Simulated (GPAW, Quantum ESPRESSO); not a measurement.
# Na2S (Fm-3m): the S K absorption edge, part 4 of 4

Aim: the S K edge of Na2S (Fm-3m) by two routes, a Lanczos recursion (XSpectra) and a sum over empty bands (GPAW), to see which features are robust.

Quantum ESPRESSO 7.5 and GPAW 26.7.0; core-hole supercells, plane-wave PAW PBE.

So far. Step 12 (The field without a hole (GPAW)): The mesh shows a gap of 2.49 eV, so the hole is first treated in a charged cell, without the excited electron. Step 13 (Spectrum without a core hole, S atom 1 (GPAW)): Main maxima below 24 eV (height): 2.4 eV (0.97), 5.0 eV (2.08), 11.6 eV (1.68), 14.9 eV (1.28) and 18.6 eV (1.10). 

The database entry behind the starting cell differs from later determinations by our own check (about 0.15 % long), so it need not match the best structure at ambient conditions.

## (15) Spectrum with FCH, S atom 1 (GPAW)

Level of this step: X-ray absorption from dipole matrix elements to empty bands, plane-wave PAW PBE (GPAW).

The holes are 6.5 Å apart. The excited electron is left out and a uniform background balances the charge. After the field has converged, empty bands are computed with the density fixed and the dipole matrix elements are summed.

File xas.py:

```python
import numpy as np
from ase import Atoms
from ase.parallel import parprint, paropen
from gpaw import GPAW, PW, FermiDirac, Mixer, MixerDif, setup_paths
from gpaw.test import gen
setup_paths.insert(0, '.')
gen('S', name='fch1s', xcname='PBE', corehole=(1, 0, 1), write_xml=True)
from gpaw.mpi import world
world.barrier()

atoms = Atoms('S4Na8',
    cell=[[0, 0, 6.547],
     [6.547, 0, 0],
     [0, 6.547, 0]],
    scaled_positions=[[0, 0, 0],
     [0, 0.5, 0.5],
     [0.5, 0.5, 0],
     [0.5, 0, 0.5],
     [0.75, 0.75, 0.75],
     [0.75, 0.25, 0.25],
     [0.25, 0.25, 0.75],
     [0.25, 0.75, 0.25],
     [0.25, 0.25, 0.25],
     [0.25, 0.75, 0.75],
     [0.75, 0.75, 0.25],
     [0.75, 0.25, 0.75]],
    pbc=True)
atoms.calc = calc = GPAW(legacy_gpaw=True, mode=PW(500), xc='PBE', setups={0: 'fch1s'},
    kpts={'size': (3, 3, 3), 'gamma': True}, occupations=FermiDirac(0.02),
    charge=0, mixer=Mixer(0.1, 5, 50), maxiter=150,
    convergence={'density': 0.0001}, txt='scf.txt')
energy = atoms.get_potential_energy() + calc.get_reference_energy()
ef = calc.get_fermi_level()
out = dict(energy=energy, fermi=ef, forces=atoms.get_forces().tolist())
parprint(f'all-electron energy {energy:.4f} eV, Fermi level {ef:.4f} eV')
ev = np.array([[calc.get_eigenvalues(k, s) for k in range(len(calc.get_ibz_k_points()))] for s in range(calc.get_number_of_spins())])
out['homo'], out['lumo'], out['counts'] = ev[ev < ef].max(), ev[ev > ef].min(), sorted(set((ev < ef).sum((0, 2)).tolist()))
out['filled'] = (ev[:, 0] < ef).sum(1).tolist()

from ase.units import Ha
from gpaw.xas import dipole_matrix_elements
nb = int(calc.get_number_of_electrons() / 2) + 169
top, nb = nb, nb + 8 + nb // 12
nscf = calc.fixed_density(kpts={'size': (4, 4, 4), 'gamma': True}, nbands=nb,
    convergence={'bands': top, 'eigenstates': 1e-5}, maxiter=60, txt='nscf.txt')
cell = atoms.cell.array
ops = [cell.T @ U.T @ np.linalg.inv(cell.T) for U in nscf.wfs.kd.symmetry.op_scc]
filled = [40]  # bands filled in the ground state, by spin
E = np.arange(-6, 34, 0.1)
fwhm = np.interp(E, [4, 25], [0.9, 3.5])
Y, X, zero, highest = 0, 0, 1e9, 1e9
for spin in range(nscf.get_number_of_spins()):
    wfs = nscf.wfs
    A = dipole_matrix_elements(wfs.setups[0])
    eps = np.zeros((wfs.kd.nibzkpts, nb))
    d = np.zeros((3, A.shape[1], wfs.kd.nibzkpts, nb), complex)
    for kpt in wfs.kpt_u:
        if kpt.s == spin and 0 in kpt.P_ani:
            eps[kpt.k] = kpt.eps_n * Ha
            d[:, :, kpt.k] = (kpt.weight * wfs.nspins / 2) ** 0.5 * np.inner(A, kpt.P_ani[0])
    world.sum(eps)
    world.sum(d)
    T = np.einsum('amkn,bmkn->abkn', d, d.conj()).real
    T = sum(np.einsum('ai,ijkn,bj->abkn', R, T, R) for R in ops) / len(ops)
    empty = np.ones_like(eps, bool) & (np.arange(nb) >= filled[spin])
    zero, highest = min(zero, eps[empty].min()), min(highest, eps[:, top - 1].min())
    lines = [(eps, T, empty)] if spin == 0 else lines + [(eps, T, empty)]
for eps, T, empty in lines:
    f = np.einsum('aakn->akn', T).reshape(3, -1)
    x = eps.ravel() - zero
    w = np.interp(x, E, fwhm) / 2.35482
    g = np.exp(-0.5 * ((E[:, None] - x) / w) ** 2) / (w * (2 * np.pi) ** 0.5)
    Y = Y + (f * empty.ravel()) @ g.T
    X = X + (f * ~empty.ravel()) @ g.T
out.update(E=E.round(2).tolist(), xas=Y.tolist(), xes=X.tolist(), zero=zero, valid=highest - zero, nk=len(eps), nb=nb)
for i in range(0, len(E), 10):
    parprint(f'{E[i]:7.2f}', *(f'{v:10.3e}' for v in Y[:, i]))
import json
with paropen('out.json', 'w') as f:
    json.dump(out, f)
```

Launch:

```
$ OMP_NUM_THREADS=1 mpirun -n 4 gpaw python xas.py
```

Numbers of over 12 decimals in the logs are rounded to 6 here.

What it wrote:

```text
Input parameters:
  convergence: {density: 0.0001}
  kpts: {gamma: True,
         size: (3, 3, 3)}
  maxiter: 150
  mixer: {backend: pulay,
          beta: 0.1,
          method: separate,
          nmaxold: 5,
          weight: 50}
  mode: {ecut: 500.0,
         name: pw}
  occupations: {fixmagmom: False,
                name: fermi-dirac,
                width: 0.02}
  setups: {0: fch1s}
  xc: PBE

Initialize ...

[... PAW data sets ...]

Reference energy: -76285.217742  # eV

Spin-paired calculation

[... convergence settings ...]
Symmetries present (total): 48
  [... symmetry matrices ...]

27 k-points: 3 x 3 x 3 Monkhorst-Pack grid
4 k-points in the irreducible part of the Brillouin zone
       k-points in crystal coordinates                weights
   0:     0.00000000    0.00000000    0.00000000          1/27
   1:     0.33333333    0.00000000    0.00000000          6/27
   2:     0.33333333    0.33333333    0.00000000         12/27
   3:     0.33333333    0.33333333    0.33333333          8/27

Wave functions: Plane wave expansion
  Cutoff energy: 500.000 eV
  Number of coefficients (min, max): 7100, 7151
  Pulay-stress correction: 0.000000 eV/Ang^3 (de/decut=0.000000)
  Using FFTW library
  Wavefunction extrapolation:
    Improved wavefunction reuse through dual PAW basis

Occupation numbers: Fermi-Dirac:
  width: 0.0200  # eV

Eigensolver
   Davidson(niter=2)

Densities:
  Coarse grid: 35*35*35 grid
  Fine grid: 70*70*70 grid
  Total Charge: 1.000000

Density mixing:
  Method: separate
  Backend: pulay
  Linear mixing parameter: 0.1
  old densities: 5
  Width of damping distribution: 1.1
  Damping of long wavelength oscillations: 50

[... Hamiltonian set-up ...]
Number of atoms: 12
Number of atomic orbitals: 72
Number of bands in calculation: 52
Number of valence electrons: 80
Bands to converge: occupied

... initialized

Initializing position-dependent things.

Density initialized from atomic densities
Creating initial wave functions:
  52 bands from LCAO basis set

              Na      Na
            Na      Na

         S
              NS      Na
            Na      Na

                 S
       S

Atomic positions and initial magnetic moments

Positions:
   0 S      0.000000    0.000000    0.000000    ( 0.0000,  0.0000,  0.0000)
   1 S      3.273500    3.273500    0.000000    ( 0.0000,  0.0000,  0.0000)
   2 S      3.273500    0.000000    3.273500    ( 0.0000,  0.0000,  0.0000)
   3 S      0.000000    3.273500    3.273500    ( 0.0000,  0.0000,  0.0000)
   4 Na     4.910250    4.910250    4.910250    ( 0.0000,  0.0000,  0.0000)
   5 Na     1.636750    1.636750    4.910250    ( 0.0000,  0.0000,  0.0000)
   6 Na     1.636750    4.910250    1.636750    ( 0.0000,  0.0000,  0.0000)
   7 Na     4.910250    1.636750    1.636750    ( 0.0000,  0.0000,  0.0000)
   8 Na     1.636750    1.636750    1.636750    ( 0.0000,  0.0000,  0.0000)
   9 Na     4.910250    4.910250    1.636750    ( 0.0000,  0.0000,  0.0000)
  10 Na     4.910250    1.636750    4.910250    ( 0.0000,  0.0000,  0.0000)
  11 Na     1.636750    4.910250    4.910250    ( 0.0000,  0.0000,  0.0000)

Unit cell:
           periodic     x           y           z      points  spacing
  1. axis:    yes    0.000000    0.000000    6.547000    35     0.1871
  2. axis:    yes    6.547000    0.000000    0.000000    35     0.1871
  3. axis:    yes    0.000000    6.547000    0.000000    35     0.1871

  Lengths:   6.547000   6.547000   6.547000
  Angles:   90.000000  90.000000  90.000000

Effective grid spacing dv^(1/3) = 0.1871

iter:   1   -56.826910
iter:   2   -55.946322   -1.65  -1.16
iter:   3   -54.422549   -1.65  -1.22
iter:   4   -54.388956   -2.62  -1.46
iter:   5   -54.421836c  -2.71  -1.62
iter:   6   -54.415808c  -3.53  -2.45
iter:   7   -54.412873c  -3.82  -2.65
iter:   8   -54.411362c  -4.15  -2.60
iter:   9   -54.411284c  -4.66  -2.94
iter:  10   -54.411272c  -5.57  -3.51
iter:  11   -54.411268c  -6.50  -3.63
iter:  12   -54.411268c  -6.69  -3.85
iter:  13   -54.411270c  -7.79c -4.02c

Converged after 13 iterations.

Dipole moment: (0.000000, -0.000000, -0.000000) |e|*Ang

Energy contributions relative to reference atoms: (reference = -76285.217742)

Kinetic:        +45.411341
Potential:      -55.445256
External:        +0.000000
XC:             -44.106054
Entropy (-ST):   -0.000000
Local:           -0.271301
SIC:             +0.000000
--------------------------
Free energy:    -54.411270
Extrapolated:   -54.411270

Showing only first 2 kpts
 Kpt  Band  Eigenvalues  Occupancy
  0    38      0.51541    2.00000
  0    39      0.51541    2.00000
  0    40      2.66588    0.00000
  0    41      4.20665    0.00000

  1    38      0.43333    2.00000
  1    39      0.43333    2.00000
  1    40      3.54781    0.00000
[...]
Fermi level: 1.03991

Gap: 2.136 eV
Transition (v -> c):
  (s=0, k=2, n=39, [0.33, 0.33, 0.00]) -> (s=0, k=0, n=40, [0.00, 0.00, 0.00])
Direct/indirect transitions are different
Direct gap: 2.150 eV
Transition at: (s=0, k=0, n=39, [0.00, 0.00, 0.00])

Forces in eV/Ang:
  0 S     0.00000   -0.00000   -0.00000
  1 S     0.00000    0.00000    0.00000
  2 S     0.00000    0.00000    0.00000
  3 S     0.00000    0.00000    0.00000
  4 Na   -0.26953   -0.26953   -0.26953
  5 Na    0.26953    0.26953   -0.26953
  6 Na    0.26953   -0.26953    0.26953
  7 Na   -0.26953    0.26953    0.26953
  8 Na    0.26953    0.26953    0.26953
  9 Na   -0.26953   -0.26953    0.26953
 10 Na   -0.26953    0.26953   -0.26953
 11 Na    0.26953   -0.26953   -0.26953
Scalar-relativistic atomic PBE calculation for S (Sulfur, Z=16)
Core hole in 1s state (1s occupation: 1.0)
450 radial gridpoints.
|------------------------------------------------|
|------------------------------------------------|
[... the atom generator's iteration count ...]

Energy contributions:
-------------------------
Kinetic:     +308.185547
XC:           -20.950884
Potential:   -594.586668
-------------------------
Total:       -307.352006

state      eigenvalue         ekin         rmax
-----------------------------------------------
1s^1.0 :   -94.934283   126.064227        0.062
2s^2.0 :    -9.388817    20.721762        0.372
2p^6.0 :    -7.534702    20.423216        0.303
3s^2.0 :    -1.143740     3.483173        1.293
3p^4.0 :    -0.718992     2.793039        1.390
-----------------------------------------------
(units: Bohr and Hartree)

Generating PAW setup
Kinetic energy of the core from tauc = 290.824512
Cutoffs:
rc(s)=1.840
rc(p)=1.850
rc(d)=1.700
rc(vbar)=1.720
rc(comp)=1.430
rc(nct)=1.850

Kinetic energy of the core states: 290.047046
Charge: 1.0
Core electrons: 9.0
Valence electrons: 6.0
Pseudo-core charge: 0.024184
Shape function alpha=4.890
Pseudo-electron charge 6.375793
state    eigenvalue         norm
--------------------------------
3s(2) :    -1.143740     1.241181
*s    :    -0.143740
3p(4) :    -0.718992     0.967312
*p    :     0.281008
*d    :     0.000000
--------------------------------

Diagonalizing with gridspacing h=0.050

state   all-electron     PAW
-------------------------------
3s:      -1.143740    -1.144551
3p:      -0.718992    -0.719674
*d:                   -0.150764
*f:                   -0.016520
-------------------------------
all-electron energy -76339.6290 eV, Fermi level 1.0399 eV
[...]
31.00  2.678e-06  2.678e-06  2.678e-06
  32.00  2.521e-06  2.521e-06  2.521e-06
  33.00  2.405e-06  2.405e-06  2.405e-06
```

The S K spectrum, S atom 1, full core hole (charged cell) (energy from the lowest empty level; intensity scaled to a mean of 1 over the first 20 eV):

| E (eV) | intensity |
| --- | --- |
| -2.0 | 0.00 |
| -1.5 | 0.00 |
| -1.0 | 0.00 |
| -0.5 | 0.00 |
| 0.0 | 0.01 |
| 0.5 | 0.07 |
| 1.0 | 0.18 |
| 1.5 | 0.46 |
| 2.0 | 0.84 |
| 2.5 | 0.85 |
| 3.0 | 0.85 |
| 3.5 | 1.28 |
| 4.0 | 1.86 |
| 4.5 | 2.12 |
| 5.0 | 1.87 |
| 5.5 | 1.18 |
| 6.0 | 0.59 |
| 6.5 | 0.42 |
| 7.0 | 0.47 |
| 7.5 | 0.52 |
| 8.0 | 0.58 |
| 8.5 | 0.72 |
| 9.0 | 0.95 |
| 9.5 | 1.31 |
| 10.0 | 1.65 |
| 10.5 | 1.73 |
| 11.0 | 1.55 |
| 11.5 | 1.27 |
| 12.0 | 1.05 |
| 12.5 | 0.95 |
| 13.0 | 0.94 |
| 13.5 | 0.99 |
| 14.0 | 1.10 |
| 14.5 | 1.21 |
| 15.0 | 1.23 |
| 15.5 | 1.15 |
| 16.0 | 1.02 |
| 16.5 | 0.94 |
| 17.0 | 0.91 |
| 17.5 | 0.91 |
| 18.0 | 0.92 |
| 18.5 | 0.92 |
| 19.0 | 0.93 |
| 19.5 | 0.93 |
| 20.0 | 0.90 |
| 20.5 | 0.85 |
| 21.0 | 0.78 |
| 21.5 | 0.72 |
| 22.0 | 0.66 |
| 22.5 | 0.60 |
| 23.0 | 0.55 |
| 23.5 | 0.50 |
| 24.0 | 0.46 |
| 24.5 | 0.43 |
| 25.0 | 0.43 |
| 25.5 | 0.44 |
| 26.0 | 0.49 |
| 26.5 | 0.56 |
| 27.0 | 0.65 |
| 27.5 | 0.74 |
| 28.0 | 0.83 |
| 28.5 | 0.91 |
| 29.0 | 0.97 |
| 29.5 | 1.03 |
| 30.0 | 1.07 |
| 30.5 | 1.09 |
| 31.0 | 1.08 |
| 31.5 | 1.05 |
| 32.0 | 1.02 |

Main maxima below 24 eV (height): 2.2 eV (0.89), 4.6 eV (2.12), 10.4 eV (1.74) and 14.8 eV (1.24). 

The hole costs E(hole) − E(ground) = 2479.70 eV, and the lowest empty level of the hole cell on the spectrum's mesh lies at 2.67 eV, which puts the zero at 2482.37 eV. With the free-atom term of -16.94 eV for this edge, the photon energy is 2465.43 eV.

## (16) Excitation energy, S atom 1 (GPAW)

With the excited electron kept in the cell the system stays neutral, and the energy difference is an excitation energy by itself. In a small cell that electron takes up a good share of the lowest empty band, or all of one, which shifts the value from the true onset.

Changed against the first core-hole run: core hole to XCH, with the smearing that suits a partly filled band.

File scf.py:

```python
import numpy as np
from ase import Atoms
from ase.parallel import parprint, paropen
from gpaw import GPAW, PW, FermiDirac, Mixer, MixerDif, setup_paths
from gpaw.test import gen
setup_paths.insert(0, '.')
gen('S', name='fch1s', xcname='PBE', corehole=(1, 0, 1), write_xml=True)
from gpaw.mpi import world
world.barrier()

atoms = Atoms('S4Na8',
    cell=[[0, 0, 6.547],
     [6.547, 0, 0],
     [0, 6.547, 0]],
    scaled_positions=[[0, 0, 0],
     [0, 0.5, 0.5],
     [0.5, 0.5, 0],
     [0.5, 0, 0.5],
     [0.75, 0.75, 0.75],
     [0.75, 0.25, 0.25],
     [0.25, 0.25, 0.75],
     [0.25, 0.75, 0.25],
     [0.25, 0.25, 0.25],
     [0.25, 0.75, 0.75],
     [0.75, 0.75, 0.25],
     [0.75, 0.25, 0.75]],
    pbc=True)
atoms.calc = calc = GPAW(legacy_gpaw=True, mode=PW(500), xc='PBE', setups={0: 'fch1s'},
    kpts={'size': (3, 3, 3), 'gamma': True}, occupations=FermiDirac(0.04),
    charge=-1, mixer=Mixer(0.1, 5, 50), maxiter=150,
    convergence={'density': 0.0001}, txt='scf.txt')
energy = atoms.get_potential_energy() + calc.get_reference_energy()
ef = calc.get_fermi_level()
out = dict(energy=energy, fermi=ef, forces=atoms.get_forces().tolist())
parprint(f'all-electron energy {energy:.4f} eV, Fermi level {ef:.4f} eV')
ev = np.array([[calc.get_eigenvalues(k, s) for k in range(len(calc.get_ibz_k_points()))] for s in range(calc.get_number_of_spins())])
out['homo'], out['lumo'], out['counts'] = ev[ev < ef].max(), ev[ev > ef].min(), sorted(set((ev < ef).sum((0, 2)).tolist()))
out['filled'] = (ev[:, 0] < ef).sum(1).tolist()
import json
with paropen('out.json', 'w') as f:
    json.dump(out, f)
```

Launch:

```
$ OMP_NUM_THREADS=1 mpirun -n 4 gpaw python scf.py
```

What it wrote:

```text
Input parameters:
  charge: -1
  convergence: {density: 0.0001}
  kpts: {gamma: True,
         size: (3, 3, 3)}
  maxiter: 150
  mixer: {backend: pulay,
          beta: 0.1,
          method: separate,
          nmaxold: 5,
          weight: 50}
  mode: {ecut: 500.0,
         name: pw}
  occupations: {fixmagmom: False,
                name: fermi-dirac,
                width: 0.04}
  setups: {0: fch1s}
  xc: PBE

[...]
--------------------------------
3s(2) :    -1.143740     1.241181
*s    :    -0.143740
3p(4) :    -0.718992     0.967312
*p    :     0.281008
*d    :     0.000000
--------------------------------

Diagonalizing with gridspacing h=0.050

state   all-electron     PAW
-------------------------------
3s:      -1.143740    -1.144551
3p:      -0.718992    -0.719674
*d:                   -0.150764
*f:                   -0.016520
-------------------------------
all-electron energy -76336.0191 eV, Fermi level 3.8790 eV
[key lines of the parts left out:]
Converged after 15 iterations.
Dipole moment: (0.000000, 0.000000, 0.000000) |e|*Ang
Free energy:    -50.815786
Fermi level: 3.87904
```

The total-energy difference is 2483.31 eV. With the free-atom term of -16.94 eV for this edge, the photon energy is 2466.37 eV.

## (17) The two programs side by side

The line shapes differ (Lorentzian half width 0.4 eV up to 4 eV, rising linearly to 1.75 eV at 25 eV (not a setting of the program: the run's 0.4 eV curve was folded afterwards with a further Lorentzian above 4 eV), against Gaussian full width 0.9 eV up to 4 eV, rising linearly to 3.5 eV at 25 eV), so both get a further Gaussian of 1.5 eV full width before they are compared; the Lorentzian tails remain.

| E (eV) | XSpectra | GPAW |
| --- | --- | --- |
| -2.00 | 0.06 | 0.00 |
| -1.25 | 0.08 | 0.00 |
| -0.50 | 0.11 | 0.01 |
| 0.25 | 0.19 | 0.08 |
| 1.00 | 0.37 | 0.27 |
| 1.75 | 0.64 | 0.59 |
| 2.50 | 0.89 | 0.86 |
| 3.25 | 1.19 | 1.20 |
| 4.00 | 1.53 | 1.66 |
| 4.75 | 1.56 | 1.73 |
| 5.50 | 1.20 | 1.22 |
| 6.25 | 0.84 | 0.68 |
| 7.00 | 0.72 | 0.51 |
| 7.75 | 0.76 | 0.58 |
| 8.50 | 0.90 | 0.79 |
| 9.25 | 1.12 | 1.15 |
| 10.00 | 1.33 | 1.49 |
| 10.75 | 1.36 | 1.53 |
| 11.50 | 1.24 | 1.30 |
| 12.25 | 1.10 | 1.06 |
| 13.00 | 1.05 | 0.99 |
| 13.75 | 1.07 | 1.06 |
| 14.50 | 1.11 | 1.16 |
| 15.25 | 1.09 | 1.15 |
| 16.00 | 1.01 | 1.04 |
| 16.75 | 0.96 | 0.95 |
| 17.50 | 0.93 | 0.92 |
| 18.25 | 0.91 | 0.92 |
| 19.00 | 0.90 | 0.92 |
| 19.75 | 0.88 | 0.90 |
| 20.50 | 0.82 | 0.84 |
| 21.25 | 0.76 | 0.75 |
| 22.00 | 0.71 | 0.66 |
| 22.75 | 0.66 | 0.58 |
| 23.50 | 0.61 | 0.51 |
| 24.25 | 0.59 | 0.46 |
| 25.00 | 0.58 | 0.45 |
| 25.75 | 0.62 | 0.48 |
| 26.50 | 0.68 | 0.57 |
| 27.25 | 0.77 | 0.70 |
| 28.00 | 0.85 | 0.82 |
| 28.75 | 0.91 | 0.93 |
| 29.50 | 0.96 | 1.02 |
| 30.25 | 1.00 | 1.06 |
| 31.00 | 1.00 | 1.07 |
| 31.75 | 0.98 | 1.03 |

|  | XSpectra | GPAW |
| --- | --- | --- |
| k mesh of the spectrum | 4×4×4 | 4×4×4 |
| cutoff (eV) | 844 | 500 |
| highest intensity below 16 eV after the common broadening, eV (height) | 4.4 (1.61) | 4.5 (1.78) |
| zero, corrected photon energy (eV) | 2465.9 | 2465.4 |
| core time, hole field and spectrum | 9.8 min | – |

## (18) What the core hole does

XSpectra's curves. Both curves are counted from their own zero, so only the shift of weight within the empty states shows.

| E (eV) | no hole | FCH |
| --- | --- | --- |
| -2.0 | 0.04 | 0.04 |
| -1.0 | 0.05 | 0.06 |
| 0.0 | 0.10 | 0.10 |
| 1.0 | 0.27 | 0.28 |
| 2.0 | 0.73 | 0.78 |
| 3.0 | 0.70 | 0.90 |
| 4.0 | 1.16 | 1.58 |
| 5.0 | 1.83 | 1.61 |
| 6.0 | 0.97 | 0.72 |
| 7.0 | 0.84 | 0.64 |
| 8.0 | 0.63 | 0.66 |
| 9.0 | 0.70 | 0.87 |
| 10.0 | 0.88 | 1.73 |
| 11.0 | 1.38 | 1.54 |
| 12.0 | 1.78 | 0.98 |
| 13.0 | 0.65 | 1.01 |
| 14.0 | 1.10 | 0.94 |
| 15.0 | 1.42 | 1.53 |
| 16.0 | 1.05 | 0.75 |
| 17.0 | 0.91 | 1.01 |
| 18.0 | 1.19 | 0.93 |
| 19.0 | 1.02 | 0.97 |
| 20.0 | 0.99 | 0.97 |
| 21.0 | 0.88 | 0.80 |
| 22.0 | 0.95 | 0.72 |
| 23.0 | 0.67 | 0.60 |
| 24.0 | 0.41 | 0.45 |
| 25.0 | 0.38 | 0.43 |
| 26.0 | 0.35 | 0.40 |
| 27.0 | 0.72 | 0.73 |
| 28.0 | 0.65 | 1.09 |
| 29.0 | 0.90 | 0.92 |
| 30.0 | 1.11 | 1.33 |
| 31.0 | 0.91 | 1.27 |
| 32.0 | 0.81 | 0.88 |

With each curve scaled to its own mean, the area from −2 to 6 eV with the hole is 5.7 against 5.3, and the centre of weight from −1 to 20 eV moves by -0.3 eV (first and strongest maxima below 20 eV: 2.5 eV (0.90), 4.9 eV (1.83), 11.7 eV (2.05) and 14.7 eV (1.58) without the hole, 4.6 eV (1.82), 10.2 eV (1.79) and 14.8 eV (1.58) with it); the shape changes all the same, by 28 % r.m.s.

## (19) Summary of results

```json
{"absorber and edge": "S K, atom 1 of the ground-state input (counted from 1)", "surroundings": "8 Na at 2.83 Å (cubic, site symmetry m-3m)", "highest intensity below 16 eV (XSpectra, narrow line)": "4.6 eV above the zero, height 1.82", "photon energy of the zero, with the added terms": "2465.9 eV (raw 2482.8 eV; uncertain by a few eV)"}
```

**Reading.** The two programs agree closely: 11 % r.m.s. remains over the first 14 eV after a relative shift of 0.0 eV, and their photon-energy zeros differ by 0.5 eV. What differs may come from the PAW partial waves, meshes, cutoffs and line shapes. In XSpectra the S K edge of atom 1, with 8 Na at 2.83 Å (cubic, site symmetry m-3m), has its highest intensity of the first 16 eV at 4.6 eV above the zero, near 2470 eV in photon energy (uncertain by a few eV), 1.8 times the mean level of the first 20 eV (Lorentzian half width 0.4 eV). In XSpectra: With each curve scaled to its own mean, the area from −2 to 6 eV with the hole is 5.7 against 5.3, and the centre of weight from −1 to 20 eV moves by -0.3 eV (first and strongest maxima below 20 eV: 2.5 eV (0.90), 4.9 eV (1.83), 11.7 eV (2.05) and 14.7 eV (1.58) without the hole, 4.6 eV (1.82), 10.2 eV (1.79) and 14.8 eV (1.58) with it); the shape changes all the same, by 28 % r.m.s. In GPAW: With each curve scaled to its own mean, the area from −2 to 6 eV with the hole is 6.0 against 5.6, and the centre of weight from −1 to 20 eV moves by -0.3 eV (first and strongest maxima below 20 eV: 2.4 eV (0.97), 5.0 eV (2.08), 11.6 eV (1.68) and 14.9 eV (1.28) without the hole, 2.2 eV (0.89), 4.6 eV (2.12), 10.4 eV (1.74) and 14.8 eV (1.24) with it); the shape changes all the same, by 25 % r.m.s. In XSpectra the neutral-cell energy lies +0.9 eV from the charged-cell zero, a gap made of the charged-cell error and of where the added electron settles. In GPAW the neutral-cell energy lies +0.9 eV from the charged-cell zero, a gap made of the charged-cell error and of where the added electron settles. Lifetime broadening is put in by hand, and intensities beyond about 20 eV depend on it and on the partial waves; weight that the partial waves miss at high energy is lost. The structure is a published determination, not relaxed.

[Banner, clock and machine lines of the logs are left out without a mark of their own.]

[Logs are printed without paths, hosts, clocks, repeated set-up lines and the standing remarks that a program may print on its own settings, such as how far it seeks lower states.]

[Hosts, paths, dates, database ids (printed as entryN), source tags and the programs' standing remarks are cut or masked in the printed files.]

[Lists of maxima count a maximum above −3 eV only where it reaches 4 % of the highest in the window and stands out from its surroundings by 2 % of it (1.5 % where it reaches 55 %); shoulders and weaker maxima are passed over, and of the rest the first, up to two pre-edge ones and the few strongest are named.]
